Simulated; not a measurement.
# Functionals, potentials and the resistivity of Te2Pt (P-3m1)

Aim: compare λ and ρ(T) of Te2Pt (P-3m1) across functionals, potentials and cells. The first relaxation steps of the session are not shown, so no cell shown is the starting entry, unless a step says so.

Method: DFT PBE, scalar-relativistic, plane waves, PAW; PAW set soft_1, in the first sound run; inputs show where later runs differ.

### 1. The cell after earlier relaxation steps

The structure is trigonal, space group P-3m1 (No. 164). The conventional cell has a = 4.091 Å, b = 4.091 Å, c = 5.355 Å, α = 90.00°, β = 90.00°, γ = 120.00°. Nearest to Te lie 3 Pt at 2.73 Å. Pt has 6 Te at 2.73 Å nearest. Farther neighbours and most contacts between anions are not listed.

As a file:

```cif
data_structure
_symmetry_space_group_name_H-M 'P 1'
_symmetry_Int_Tables_number 1
_cell_length_a 4.0911
_cell_length_b 4.0911
_cell_length_c 5.3549
_cell_angle_alpha 90.000
_cell_angle_beta 90.000
_cell_angle_gamma 120.000
_cell_volume 77.62
loop_
_atom_site_label
_atom_site_type_symbol
_atom_site_fract_x
_atom_site_fract_y
_atom_site_fract_z
_atom_site_occupancy
Te1 Te 0.33333 0.66667 0.25429 1
Te2 Te 0.66667 0.33333 0.74571 1
Pt3 Pt 0.00000 0.00000 0.00000 1
```

### 2. Relaxing tightly for phonons

Residual forces and stress shift phonon frequencies, so the cell is relaxed again, with tight thresholds and the mesh and smearing of this input. Earlier relaxation steps are not shown.

The input, input.yaml:

```yaml
crystal:
  lattice:
    - [4.0911496384, 0.0, 0.0]
    - [-2.0455748192, 3.5430395175, 0.0]
    - [0.0, 0.0, 5.3549342008]
  atoms:
    - { symbol: Te, position: [0.3333333333, 0.6666666667, 0.2542929097] }
    - { symbol: Te, position: [0.6666666667, 0.3333333333, 0.7457070903] }
    - { symbol: Pt, position: [0.0, 0.0, 0.0] }
kpoints:
  mp_grid: { grid: [9, 9, 6] }
hamiltonian:
  xc: pbe
  pseudopotentials: { kind: paw, paw: { folder: soft_1 } }
scf:
  occupations: { method: methfessel_paxton, width: 0.2 }
output:
  forces: true
  stress: true
  eigenvalues: true
relax:
  adjacent_minimum: "off"
  f_tol: 0.001
  max_steps: 60
  cell: { stress_tol: 0.01 }
```

On the command line:

```sh
dft run input.yaml --threads 16 --pin off --max-ram 92160MiB --backend cuda --events-out ev --progress --plain --runs-dir out --max-vram 78GiB
```

Numbers of over 12 decimals in the logs are rounded to 6 here.

Output:

```text
[the first part of the log is left out]
  E_vxc        = -475.800128  (∫ρ·V_xc dr)
  E_paw        = -18824.719107  (= ΣΔE_a)
  E_vpaw       = -1106.673735  (= ΣTr[D̂ρ^β])
  E_aug_tail   = 0.001234  (compensation charges beyond the density's cutoff)
  E_ewald      = -5539.553203
  E_smearing   = -0.000930  (= −TS)
  E_closure    = 0.000000  (closes the sum)
  Σ components = -26485.986133   (vs F -26485.986133, Δ=0.00e0)
--- Forces (eV/Å), atoms counted from 1 ---
  atom   1  Te     0.00000000     0.00000000     0.00027953
  atom   2  Te    -0.00000000     0.00000000    -0.00027953
  atom   3  Pt     0.00000000     0.00000000     0.00000000
  max |Σ_I F_I| component: 6.94e-18 eV/Å
--- Stress (GPa, compression-positive) ---
        0.003584       0.000000       0.000000
        0.000000       0.003584       0.000000
        0.000000       0.000000      -0.001181
  P = ⅓ Tr σ = 0.0020 GPa (0.020 kbar)
--- Band table (eV; the first three rows and the last of 62) ---
  k-point 0: bands = ["-86.3658", "-40.5467", "-40.5467", "-40.4546", "-24.7665", "-24.7665", "-24.7572", "-24.7554", "-24.7554", "-24.7547", "-24.7546", "-24.7546", "-24.7479", "-24.7479", "-0.9298", "2.0991", "6.3398", "7.2523", "7.2523", "9.1342", "9.1342", "10.1574", "12.2207", "12.2207", "13.7612", "13.7612", "14.0195", "15.5976", "16.6462", "18.6568"]
  k-point 1: bands = ["-86.3658", "-40.5467", "-40.5467", "-40.4546", "-24.7658", "-24.7658", "-24.7570", "-24.7564", "-24.7564", "-24.7548", "-24.7541", "-24.7541", "-24.7481", "-24.7481", "-0.8153", "1.7550", "6.7978", "7.2707", "7.2707", "9.1269", "9.1269", "10.1856", "12.0416", "12.0416", "13.3101", "14.0263", "14.0263", "15.8125", "17.1611", "18.4799"]
  k-point 2: bands = ["-86.3658", "-40.5467", "-40.5467", "-40.4546", "-24.7638", "-24.7638", "-24.7581", "-24.7581", "-24.7567", "-24.7551", "-24.7540", "-24.7540", "-24.7486", "-24.7486", "-0.4982", "1.0699", "7.3082", "7.3082", "7.7429", "9.1135", "9.1135", "10.2950", "11.7623", "11.7623", "12.0491", "14.5224", "14.5224", "16.3935", "17.8982", "18.0790"]
  k-point 61: bands = ["-86.3658", "-40.5485", "-40.5485", "-40.4544", "-24.7620", "-24.7620", "-24.7597", "-24.7576", "-24.7541", "-24.7540", "-24.7540", "-24.7511", "-24.7494", "-24.7494", "1.1859", "1.1859", "6.9808", "7.0108", "7.0108", "8.8197", "8.8197", "8.9226", "9.3837", "10.1718", "10.1718", "14.9329", "14.9329", "18.2216", "19.2434", "19.2434"]
--- Relaxed structure (3 steps of the walk, 2 accepted, 1 SCFs on fresh bases) ---
  F+E_penalty+E_count = -26485.98613273 eV   max|allowed force component| = 2.795e-4 eV/Å   (the final SCF, on the basis selected at the relaxed cell)
  cell:  # Å, volume = 77.6172 Å³
    - [4.091527, 0, 0]
    - [-2.045763, 3.543366, 0]
    - [0, 0, 5.353730]
  atoms:
    - { symbol: Te, position: [0.333333, 0.666667, 0.254233] }
    - { symbol: Te, position: [0.666667, 0.333333, 0.745767] }
    - { symbol: Pt, position: [0, 0, 0] }
```

Wall time 6.9 s (1 × NVIDIA GB200 with 16 threads of Arm Neoverse V2, shared host); peak memory 1.1 GiB; 14 s of CPU time.

Little changed from the start: no atom moved by 0.005 Å and no cell edge by 0.1 %.

This step gave:

```yaml
pressure: 0.001996 GPa
volume_per_atom: 25.87 Å³/atom
metallic_on_mesh: yes
gap_on_the_k_mesh: 0 eV
```

The largest force is now 2.8e-4 eV/Å and the largest stress component 0.0036 GPa.

### 3. Tight relaxation (LDA, PAW)

The cell is relaxed at this level, with tight thresholds.

This step: DFT LDA, scalar-relativistic, plane waves, PAW; PAW set soft_1.

input.yaml, as its differences from that of step 2:

```diff
@@ -12,4 +12,4 @@
 hamiltonian:
-  xc: pbe
-  pseudopotentials: { kind: paw, paw: { folder: soft_1 } }
+  xc: lda
+  pseudopotentials: { kind: paw, paw: { folder: soft_1 }, xc_functional: pbe }
 scf:
```

Output:

```text
[the first part of the log is left out]
  E_paw        = -18243.685487  (= ΣΔE_a)
  E_vpaw       = -1119.305245  (= ΣTr[D̂ρ^β])
  E_aug_tail   = 0.001187  (compensation charges beyond the density's cutoff)
  E_ewald      = -5758.333634
  E_core_change = 1.821192  (= ΣΔE_core)
  E_smearing   = 0.000338  (= −TS)
  E_closure    = 0.000000  (closes the sum)
  Σ components = -25902.078642   (vs F -25902.078642, Δ=0.00e0)
--- Forces (eV/Å), atoms counted from 1 ---
  atom   1  Te    -0.00000000     0.00000000     0.00004483
  atom   2  Te    -0.00000000    -0.00000000    -0.00004483
  atom   3  Pt     0.00000000     0.00000000     0.00000000
  max |Σ_I F_I| component: 6.94e-18 eV/Å
--- Stress (GPa, compression-positive) ---
        0.000453       0.000000       0.000000
        0.000000       0.000453       0.000000
        0.000000       0.000000      -0.000666
  P = ⅓ Tr σ = 0.0001 GPa (0.001 kbar)
--- Band table (eV; the first three rows and the last of 62) ---
[...]
--- Relaxed structure (8 steps of the walk, 7 accepted, 2 SCFs on fresh bases) ---
[...]
cell:  # Å, volume = 71.2862 Å³
    - [4.020862, 0, -3.482249241823629e-17]
    - [-2.010431, 3.482169, 1.7411246209118146e-17]
    - [-4.5579402390531266e-17, 0, 5.091393]
  atoms:
    - { symbol: Te, position: [0.333333, 0.666667, 0.262706] }
    - { symbol: Te, position: [0.666667, 0.333333, 0.737294] }
    - { symbol: Pt, position: [0, 0, 0] }
```

It took 15 s on 1 × NVIDIA GB200 with 16 threads; peak memory 1.1 GiB; 33 s of CPU time.

Relaxation path:

```csv
step,energy less that of the first step (eV),largest force component (eV/Å),pressure (GPa),volume (Å³)
1,0.0000,0.3604,-5.95,77.62
2,0.0147,0.8415,8.89,67.56
3,-0.0963,0.0448,-1.79,73.44
4,-0.1086,0.1112,0.34,70.80
5,-0.1103,0.0835,0.29,71.31
6,-0.1109,0.0019,-0.04,71.33
7,-0.1109,0.0000,0.00,71.30
8,-0.1088,0.0005,0.00,71.30
9,-0.1088,0.0000,0.00,71.29
10,-0.1088,0.0000,0.00,71.29
```

The log counts 2 steps on a newly chosen plane-wave basis, not all of them marked here; energy and pressure can jump at such steps. Relaxation step 2 was tried and not accepted.

```
conventional cell, symmetrised  before  after  change
                         a (Å)   4.091  4.021  -1.7 %
                         b (Å)   4.091  4.021  -1.7 %
                         c (Å)   5.355  5.091  -4.9 %
              volume (Å³/atom)   25.87  23.76  -8.2 %
```

The atoms that moved most (Å, as changes of fractional coordinates times the final cell):

```
atom     dx     dy      dz  length
 Te1  0.000  0.000   0.043   0.043
 Te2  0.000  0.000  -0.043   0.043
```

Final coordinates:

```cif
data_structure
_symmetry_space_group_name_H-M 'P 1'
_symmetry_Int_Tables_number 1
_cell_length_a 4.0209
_cell_length_b 4.0209
_cell_length_c 5.0914
_cell_angle_alpha 90.000
_cell_angle_beta 90.000
_cell_angle_gamma 120.000
_cell_volume 71.29
loop_
_atom_site_label
_atom_site_type_symbol
_atom_site_fract_x
_atom_site_fract_y
_atom_site_fract_z
_atom_site_occupancy
Te1 Te 0.33333 0.66667 0.26271 1
Te2 Te 0.66667 0.33333 0.73729 1
Pt3 Pt 0.00000 0.00000 0.00000 1
```

This step gave:

* pressure: 8.02e-5 GPa
* volume per atom: 23.76 Å³/atom

The largest force is now 4.5e-5 eV/Å and the largest stress component 6.7e-4 GPa, small enough for phonons.

(Part 1 of 5 ends here.)

[Logs are printed without paths, hosts, clocks, repeated set-up lines and the standing remarks that a program may print on its own settings, such as how far it seeks lower states.]

[Hosts, paths, dates, database ids (printed as entryN), source tags and the programs' standing remarks are cut or masked in the printed files.]
